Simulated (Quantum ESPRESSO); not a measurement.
# Bilayer T-SnO2: surface electronic structure, part 5 of 6

How far below the vacuum do the levels of bilayer T-SnO2 lie, and where along the normal do they sit?

Quantum ESPRESSO 7.5; DFT, PBEsol, plane waves, ultrasoft GBRV pseudopotentials, scalar-relativistic (the session's first sound run).

So far. Step 2 (The crystal that the slab is cut from): The run ends at a pressure of -4.94 GPa, with forces up to 0.37 eV/Å.

### 6. Bands by layer (continued)

States with weight above 0.08 nearest the zero at K of the zone, within the window kept, -6.8 to 4.6 eV (levels that the program groups as degenerate share a row):

| E (eV) | weight, total | weight, top | weight, middle |
| --- | --- | --- | --- |
| -6.74 | 2.00 | 0.60 | 0.79 |
| -4.06 | 1.00 | 0.18 | 0.64 |
| -3.82 | 2.00 | 0.75 | 0.49 |
| -3.62 | 1.00 | 0.22 | 0.56 |
| -2.75 | 2.00 | 0.57 | 0.86 |
| -0.39 | 1.00 | 0.38 | 0.24 |
| -0.33 | 2.00 | 0.43 | 1.14 |
| -0.14 | 1.00 | 0.35 | 0.30 |

States with weight above 0.08 nearest the zero at Γ of the zone, within the window kept, -6.8 to 4.6 eV (levels that the program groups as degenerate share a row):

| E (eV) | weight, total | weight, top | weight, middle |
| --- | --- | --- | --- |
| -3.85 | 1.00 | 0.28 | 0.44 |
| -3.50 | 1.00 | 0.32 | 0.36 |
| -1.54 | 2.00 | 0.32 | 1.37 |
| -1.36 | 2.00 | 0.52 | 0.96 |
| -1.34 | 1.00 | 0.29 | 0.42 |
| -1.01 | 2.00 | 0.77 | 0.46 |
| -0.94 | 2.00 | 0.56 | 0.87 |
| -0.30 | 1.00 | 0.34 | 0.32 |
| 2.11 | 1.00 | 0.32 | 0.35 |
| 3.19 | 1.00 | 0.30 | 0.41 |

States with weight above 0.08 nearest the zero at M of the zone, within the window kept, -6.8 to 4.6 eV (levels that the program groups as degenerate share a row):

| E (eV) | weight, total | weight, top | weight, middle |
| --- | --- | --- | --- |
| -4.61 | 1.00 | 0.28 | 0.44 |
| -4.25 | 1.00 | 0.31 | 0.39 |
| -3.35 | 1.00 | 0.26 | 0.48 |
| -3.15 | 1.00 | 0.30 | 0.40 |
| -1.56 | 1.00 | 0.30 | 0.40 |
| -1.07 | 1.00 | 0.24 | 0.53 |
| -0.68 | 1.00 | 0.29 | 0.42 |
| -0.62 | 1.00 | 0.36 | 0.29 |
| -0.44 | 1.00 | 0.26 | 0.49 |
| -0.05 | 1.00 | 0.30 | 0.39 |

### 7. With spin–orbit coupling: self-consistent run

This step: DFT, PBEsol, plane waves, norm-conserving PseudoDojo pseudopotentials, with spin-orbit coupling (Quantum ESPRESSO 7.5).

Spin–orbit coupling splits and shifts levels of heavy atoms, so the bands are solved again with spinors.

File scf.in:

```
&control
  calculation = 'scf'
  prefix = 'pes'
  outdir = './tmp'
  pseudo_dir = './pp'
  tprnfor = .true.
/
&system
  ibrav = 0
  nat = 6
  ntyp = 2
  ecutwfc = 84.0
  ecutrho = 336.0
  occupations = 'smearing'
  nbnd = 68
  smearing = 'fd'
  degauss = 0.00147
  noncolin = .true.
  lspinorb = .true.
/
&electrons
  conv_thr = 6e-09
  mixing_beta = 0.3
  electron_maxstep = 120
  mixing_mode = 'local-TF'
/
ATOMIC_SPECIES
O 15.9990 O.upf
Sn 118.7100 Sn.upf
CELL_PARAMETERS angstrom
 3.234186100 0.000000000 0.000000000
 -1.617093050 2.800886020 0.000000000
 0.000000000 0.000000000 21.831338350
ATOMIC_POSITIONS crystal
O 0.666666670 0.333333330 0.639743120
Sn 0.000000000 1.000000000 0.594510610
O 0.333333330 0.666666670 0.550075390
O 0.000000000 0.000000000 0.449924610
Sn 0.333333330 0.666666670 0.405489390
O 0.666666670 0.333333330 0.360256880
K_POINTS automatic
12 12 1 0 0 0
```

Command:

```sh
$ OMP_NUM_THREADS=1 mpirun -n 8 pw.x -nk 8 -in scf.in > scf.out
```

The program printed:

```text
[banner, memory and clock lines left out]
Program PWSCF v.7.5 starts

          URL

     Message from routine setup:
     using ibrav=0 with symmetry is DISCOURAGED, use correct ibrav instead

     G-vector sticks info

     bravais-lattice index     =            0
     lattice parameter (alat)  =       6.1117  a.u.
     unit-cell volume          =    1334.5578 (a.u.)^3
     number of atoms/cell      =            6
     number of atomic types    =            2
     number of electrons       =        52.00
     number of Kohn-Sham states=           68
     kinetic-energy cutoff     =      84.0000  Ry
     charge density cutoff     =     336.0000  Ry
     scf convergence threshold =      6.0E-09
     mixing beta               =       0.3000
     number of iterations used =            8  local-TF  mixing
     Exchange-correlation= PBESOL
                           (   1   4  10   8   0   0   0)
     Non magnetic calculation with spin-orbit

     celldm(1)=   6.111726  celldm(2)=   0.000000  celldm(3)=   0.000000
     celldm(4)=   0.000000  celldm(5)=   0.000000  celldm(6)=   0.000000

     crystal axes: (cart. coord. in units of alat)
               a(1) = (   1.000000   0.000000   0.000000 )
               a(2) = (  -0.500000   0.866025   0.000000 )
               a(3) = (   0.000000   0.000000   6.750180 )

     reciprocal axes: (cart. coord. in units 2 pi/alat)
               b(1) = (  1.000000  0.577351 -0.000000 )
               b(2) = (  0.000000  1.154701  0.000000 )
               b(3) = (  0.000000 -0.000000  0.148144 )

     PseudoPot. # 1 for O  read from file:
     ./pp/O.upf
     Pseudo is Norm-conserving + core correction, Zval =  6.0
     Generated using ONCVPSP code by D. R. Hamann
     Using radial grid of  936 points,  8 beta functions with:
                l(1) =   0
                l(2) =   0
                l(3) =   1
                l(4) =   1
                l(5) =   1
                l(6) =   1
                l(7) =   2
                l(8) =   2

     PseudoPot. # 2 for Sn read from file:
     ./pp/Sn.upf
     Pseudo is Norm-conserving + core correction, Zval = 14.0
     Generated using ONCVPSP code by D. R. Hamann
     Using radial grid of 1648 points, 10 beta functions with:
                l(1) =   0
                l(2) =   0
                l(3) =   1
                l(4) =   1
                l(5) =   1
                l(6) =   1
                l(7) =   2
                l(8) =   2
                l(9) =   2
               l(10) =   2

     atomic species   valence    mass     pseudopotential
     O                 6.00    15.99900     O ( 1.00)
     Sn               14.00   118.71000     Sn( 1.00)

     12 Sym. Ops., with inversion, found ( 6 have fractional translation)

   Cartesian axes

     site n.     atom                  positions (alat units)
         1        O      tau(   1) = (   0.5000000   0.2886750   4.3183812  )
         2        Sn     tau(   2) = (  -0.5000000   0.8660250   4.0130536  )
         3        O      tau(   3) = (  -0.0000000   0.5773500   3.7131079  )
         4        O      tau(   4) = (   0.0000000   0.0000000   3.0370721  )
         5        Sn     tau(   5) = (  -0.0000000   0.5773500   2.7371264  )
         6        O      tau(   6) = (   0.5000000   0.2886750   2.4317988  )

     number of k points=    19  Fermi-Dirac smearing, width (Ry)=  0.0015
                       cart. coord. in units 2pi/alat
        k(    1) = (   0.0000000   0.0000000   0.0000000), wk =   0.0069444
        k(    2) = (   0.0000000   0.0962251   0.0000000), wk =   0.0416667
        k(    3) = (   0.0000000   0.1924502   0.0000000), wk =   0.0416667
        k(    4) = (   0.0000000   0.2886753   0.0000000), wk =   0.0416667
        k(    5) = (   0.0000000   0.3849004   0.0000000), wk =   0.0416667
        k(    6) = (   0.0000000   0.4811254   0.0000000), wk =   0.0416667
        k(    7) = (   0.0000000  -0.5773505   0.0000000), wk =   0.0208333
        k(    8) = (   0.0833333   0.1443376   0.0000000), wk =   0.0416667
        k(    9) = (   0.0833333   0.2405627   0.0000000), wk =   0.0833333
        k(   10) = (   0.0833333   0.3367878   0.0000000), wk =   0.0833333
        k(   11) = (   0.0833333   0.4330129   0.0000000), wk =   0.0833333
        k(   12) = (   0.0833333   0.5292380   0.0000000), wk =   0.0833333
        k(   13) = (   0.1666667   0.2886753   0.0000000), wk =   0.0416667
        k(   14) = (   0.1666667   0.3849004   0.0000000), wk =   0.0833333
        k(   15) = (   0.1666667   0.4811254   0.0000000), wk =   0.0833333
        k(   16) = (   0.1666667   0.5773505   0.0000000), wk =   0.0416667
        k(   17) = (   0.2500000   0.4330129   0.0000000), wk =   0.0416667
        k(   18) = (   0.2500000   0.5292380   0.0000000), wk =   0.0833333
        k(   19) = (   0.3333333   0.5773505   0.0000000), wk =   0.0138889

     Dense  grid:   138703 G-vectors     FFT dimensions: (  36,  36, 243)

     Initial potential from superposition of free atoms

     starting charge      51.9971, renormalised to      52.0000

     negative rho (up, down):  7.554E-06 0.000E+00
     Starting wfcs are   68 randomized atomic wfcs

     per-process dynamical memory:   325.2 Mb

     Self-consistent Calculation

     iteration #  1     ecut=    84.00 Ry     beta= 0.30
     Davidson diagonalization with overlap
     ethr =  1.00E-02,  avg # of iterations =  4.3

     total energy              =    -446.35492123 Ry
     estimated scf accuracy    <       1.47461784 Ry

     iteration #  2     ecut=    84.00 Ry     beta= 0.30
     Davidson diagonalization with overlap
     ethr =  2.84E-03,  avg # of iterations =  1.0

     total energy              =    -446.17567109 Ry
     estimated scf accuracy    <       0.54451888 Ry

     iteration #  3     ecut=    84.00 Ry     beta= 0.30
     Davidson diagonalization with overlap
     ethr =  1.05E-03,  avg # of iterations =  4.9

     total energy              =    -446.25495434 Ry
     estimated scf accuracy    <       0.03025658 Ry

     iteration #  4     ecut=    84.00 Ry     beta= 0.30
     Davidson diagonalization with overlap
     ethr =  5.82E-05,  avg # of iterations =  8.0

     total energy              =    -446.25622457 Ry
     estimated scf accuracy    <       0.00227688 Ry

     iteration #  5     ecut=    84.00 Ry     beta= 0.30
     Davidson diagonalization with overlap
     ethr =  4.38E-06,  avg # of iterations =  5.4

     total energy              =    -446.25648071 Ry
     estimated scf accuracy    <       0.00040742 Ry

     iteration #  6     ecut=    84.00 Ry     beta= 0.30
[...]
ethr =  3.79E-07,  avg # of iterations =  2.8

     total energy              =    -446.25647753 Ry
     estimated scf accuracy    <       0.00012655 Ry

     iteration #  8     ecut=    84.00 Ry     beta= 0.30
     Davidson diagonalization with overlap
     ethr =  2.43E-07,  avg # of iterations =  4.7

     negative rho (up, down):  8.315E-05 0.000E+00

     total energy              =    -446.25648222 Ry
     estimated scf accuracy    <       0.00006230 Ry

     iteration #  9     ecut=    84.00 Ry     beta= 0.30
     Davidson diagonalization with overlap
     ethr =  1.20E-07,  avg # of iterations =  6.1

     negative rho (up, down):  3.115E-04 0.000E+00

     total energy              =    -446.25649074 Ry
     estimated scf accuracy    <       0.00002876 Ry

     iteration # 10     ecut=    84.00 Ry     beta= 0.30
     Davidson diagonalization with overlap
     ethr =  5.53E-08,  avg # of iterations =  4.4

     negative rho (up, down):  7.252E-06 0.000E+00

     total energy              =    -446.25649786 Ry
     estimated scf accuracy    <       0.00000866 Ry

     iteration # 11     ecut=    84.00 Ry     beta= 0.30
     Davidson diagonalization with overlap
     ethr =  1.67E-08,  avg # of iterations =  7.2

     negative rho (up, down):  1.428E-05 0.000E+00

     total energy              =    -446.25649865 Ry
     estimated scf accuracy    <       0.00000240 Ry

     iteration # 12     ecut=    84.00 Ry     beta= 0.30
     Davidson diagonalization with overlap
     ethr =  4.62E-09,  avg # of iterations =  2.1

     total energy              =    -446.25649972 Ry
     estimated scf accuracy    <       0.00000046 Ry

     iteration # 13     ecut=    84.00 Ry     beta= 0.30
     Davidson diagonalization with overlap
     ethr =  8.89E-10,  avg # of iterations =  3.1

     negative rho (up, down):  1.123E-05 0.000E+00

     total energy              =    -446.25649981 Ry
     estimated scf accuracy    <       0.00000025 Ry

     iteration # 14     ecut=    84.00 Ry     beta= 0.30
     Davidson diagonalization with overlap
     ethr =  4.81E-10,  avg # of iterations =  2.0

     negative rho (up, down):  5.816E-06 0.000E+00

     total energy              =    -446.25649986 Ry
     estimated scf accuracy    <          7.3E-09 Ry

     iteration # 15     ecut=    84.00 Ry     beta= 0.30
     Davidson diagonalization with overlap
     ethr =  1.41E-11,  avg # of iterations =  2.0

     negative rho (up, down):  6.529E-08 0.000E+00

     End of self-consistent calculation

          k = 0.0000 0.0000 0.0000 ( 17287 PWs)   bands (ev):

   -22.2211 -22.2211 -22.2182 -22.2182 -22.1874 -22.1874 -22.1871 -22.1871
   -21.3198 -21.3198 -21.3162 -21.3162 -21.1687 -21.1687 -21.1684 -21.1684
   -21.0423 -21.0423 -21.0410 -21.0410 -19.8709 -19.8709 -19.6423 -19.6423
   -18.0876 -18.0876 -17.8385 -17.8385  -5.6819  -5.6819  -5.3347  -5.3347
    -3.4258  -3.4258  -3.3362  -3.3362  -3.2529  -3.2529  -3.1648  -3.1648
    -3.1550  -3.1550  -2.8704  -2.8704  -2.8611  -2.8611  -2.8098  -2.8098
    -2.7913  -2.7913  -2.1265  -2.1265   0.2503   0.2503   1.3310   1.3310
     3.6867   3.6867   3.9047   3.9047   6.0540   6.0540   6.2383   6.2383
     6.9479   6.9479   8.0180   8.0180

          k = 0.0000 0.0962 0.0000 ( 17307 PWs)   bands (ev):

   -22.2226 -22.2226 -22.2149 -22.2149 -22.1912 -22.1912 -22.1892 -22.1892
   -21.3340 -21.3340 -21.3201 -21.3201 -21.1654 -21.1654 -21.1615 -21.1615
   -21.0611 -21.0611 -21.0606 -21.0606 -19.8271 -19.8271 -19.6020 -19.6020
   -17.9739 -17.9739 -17.7323 -17.7323  -5.7577  -5.7577  -5.5847  -5.5847
    -3.8609  -3.8609  -3.6365  -3.6365  -3.5763  -3.5763  -3.4155  -3.4155
    -3.2171  -3.2171  -2.9798  -2.9798  -2.7690  -2.7690  -2.6721  -2.6721
    -2.5635  -2.5635  -1.9988  -1.9988   0.6594   0.6594   1.5593   1.5593
     3.9447   3.9447   4.1297   4.1297   6.1777   6.1777   6.3553   6.3553
     7.0515   7.0515   8.0939   8.0939

          k = 0.0000 0.1925 0.0000 ( 17285 PWs)   bands (ev):

[...]
7.2408   7.2408   7.9062   7.9065

          k = 0.0000 0.2887 0.0000 ( 17291 PWs)   bands (ev):

[...]
7.4841   7.4841   7.9288   7.9288

          k = 0.0000 0.3849 0.0000 ( 17358 PWs)   bands (ev):

[...]
8.2938   8.2938   8.4305   8.4305

          k = 0.0000 0.4811 0.0000 ( 17352 PWs)   bands (ev):

[...]
9.2250   9.2250   9.3687   9.3687

          k = 0.0000-0.5774 0.0000 ( 17388 PWs)   bands (ev):

[...]
9.4458   9.4458  10.0315  10.0316

          k = 0.0833 0.1443 0.0000 ( 17295 PWs)   bands (ev):

[...]
7.2022   7.2022   7.9685   7.9685

          k = 0.0833 0.2406 0.0000 ( 17287 PWs)   bands (ev):

[...]
7.2812   7.2812   7.8647   7.8647

          k = 0.0833 0.3368 0.0000 ( 17323 PWs)   bands (ev):

[...]
7.9105   7.9105   8.1220   8.1220

          k = 0.0833 0.4330 0.0000 ( 17351 PWs)   bands (ev):

[...]
8.8540   8.8540   8.9309   8.9309

          k = 0.0833 0.5292 0.0000 ( 17344 PWs)   bands (ev):

[...]
9.4324   9.4324   9.8800   9.8800

          k = 0.1667 0.2887 0.0000 ( 17355 PWs)   bands (ev):

[...]
7.7557   7.7557   7.9948   7.9948

          k = 0.1667 0.3849 0.0000 ( 17362 PWs)   bands (ev):

[...]
8.6119   8.6119   8.7012   8.7012

          k = 0.1667 0.4811 0.0000 ( 17390 PWs)   bands (ev):

[...]
9.3636   9.3636   9.6050   9.6050

          k = 0.1667 0.5774 0.0000 ( 17393 PWs)   bands (ev):

[...]
9.4115   9.4115   9.6750   9.6750

          k = 0.2500 0.4330 0.0000 ( 17411 PWs)   bands (ev):

[...]
9.2998   9.2998   9.4452   9.4452

          k = 0.2500 0.5292 0.0000 ( 17427 PWs)   bands (ev):

[...]
9.1636   9.1636   9.2250   9.2250

          k = 0.3333 0.5774 0.0000 ( 17397 PWs)   bands (ev):

   -22.4051 -22.4051 -22.3768 -22.3768 -22.3123 -22.3123 -22.2939 -22.2939
   -21.4157 -21.4157 -21.3920 -21.3920 -21.3029 -21.3029 -21.2932 -21.2932
   -20.9982 -20.9982 -20.9982 -20.9982 -17.5254 -17.5254 -17.4923 -17.4923
   -17.4089 -17.4089 -17.3807 -17.3807  -8.5722  -8.5722  -8.5713  -8.5713
    -5.9113  -5.9113  -5.7183  -5.7183  -5.6099  -5.6099  -5.4622  -5.4622
    -4.5932  -4.5932  -4.5873  -4.5873  -2.2217  -2.2217  -2.1778  -2.1778
    -2.1665  -2.1665  -1.9790  -1.9790   4.2667   4.2667   4.2667   4.2667
     7.6027   7.6028   7.6287   7.6287   8.3309   8.3309   8.5758   8.5758
     8.5942   8.5942   8.7435   8.7435

     the Fermi energy is    -1.1293 ev

!    total energy              =    -446.25649986 Ry
     estimated scf accuracy    <          2.1E-09 Ry
     smearing contrib. (-TS)   =      -0.00000000 Ry
     internal energy E=F+TS    =    -446.25649986 Ry

     The total energy is F=E-TS. E is the sum of the following terms:
     one-electron contribution =   -3173.79864636 Ry
     hartree contribution      =    1605.73035747 Ry
     xc contribution           =    -120.49239506 Ry
     ewald contribution        =    1242.30418410 Ry

     convergence has been achieved in  15 iterations

     negative rho (up, down):  6.529E-08 0.000E+00

     Forces acting on atoms (cartesian axes, Ry/au):

     atom    1 type  1   force =    -0.00000000   -0.00000000    0.00231870
     atom    2 type  2   force =    -0.00000000   -0.00000000    0.00301578
     atom    3 type  1   force =     0.00000000    0.00000000   -0.00183769
     atom    4 type  1   force =     0.00000000   -0.00000000    0.00183769
     atom    5 type  2   force =     0.00000000    0.00000000   -0.00301578
     atom    6 type  1   force =     0.00000000    0.00000000   -0.00231870

     Total force =     0.005975     Total SCF correction =     0.000135

     XML data file, charge density, pseudopotentials, collected wavefunctions

                                        0.00s GPU  (     203 calls)
```

Elapsed: 3.4 min, on 8 MPI ranks of Arm Neoverse V2, shared host.

This step gave:

| Item | Value |
| --- | --- |
| free energy | -6071.6290 eV |
| Fermi energy | -1.129 eV |
| gap on the k-mesh | 2.086 eV |

### 8. With spin–orbit coupling: planar potential

pp.x writes the bare plus Hartree potential and average.x takes its planar mean, whose flat part in the vacuum is the vacuum level.

File pp.in:

```
&inputpp
  prefix = 'pes'
  outdir = './tmp'
  filplot = 'v.dat'
  plot_num = 11
/
```

File average.in:

```
1
v.dat
1.0
400
3
3.779
```

Command:

```sh
$ OMP_NUM_THREADS=1 pp.x -in pp.in > pp.out
$ OMP_NUM_THREADS=1 average.x < average.in > average.out
```

The program printed:

```text
[banner, memory and clock lines left out]
Program POST-PROC v.7.5 starts

          URL

     ./tmp/pes.save/

     IMPORTANT: XC functional enforced from input :
     Exchange-correlation= PBESOL
                           (   1   4  10   8   0   0   0)
     Any further DFT definition will be discarded
     Please, verify this is what you really want

     G-vector sticks info

     negative rho (up, down):  6.529E-08 0.000E+00

     Calling punch_plot, plot_num =  11
     Writing data to file  v.dat
     Message from routine chdens:
     namelist plot not found or invalid, exiting
```

Run time: 1.6 s. Hardware: 1 MPI rank.

Numbers from this step:

```
ionisation potential, upper face                                    : 8.175 eV
upper vacuum level less the lowest empty level (Kohn–Sham affinity) : 6.089 eV
ionisation potential, lower face                                    : 8.175 eV
```

From the valence-band maximum. Planar mean, electrostatic potential against z:

z (Å), planar mean, electrostatic potential (eV) and a bar from the least value:
```
        0        8.2 ##############################
        1        8.2 ##############################
        2        8.2 ##############################
        3        8.2 ##############################
        4        8.2 ##############################
        5        8.2 ##############################
        6        8.1 ##############################
        7        7.0 #############################
        8       -7.2 ###########
        9      -15.1 #
       10       -3.0 ################
       11        7.1 #############################
       12       -5.9 ############
       13      -15.7 
       14       -5.3 #############
       15        7.6 #############################
       16        8.2 ##############################
       17        8.2 ##############################
       18        8.2 ##############################
       19        8.2 ##############################
       20        8.2 ##############################
       21        8.2 ##############################
```

(Part 5 of 6 ends here.)

[Logs are printed without paths, hosts, clocks, repeated set-up lines and the standing remarks that a program may print on its own settings, such as how far it seeks lower states.]

[Hosts, paths, dates, database ids (printed as entryN), source tags and the programs' standing remarks are cut or masked in the printed files.]

[Maps of the electrostatic potential energy from the unnamed code leave out the sawtooth potential of an applied field or a dipole correction, so their vacuum need not be flat; work functions include it.]
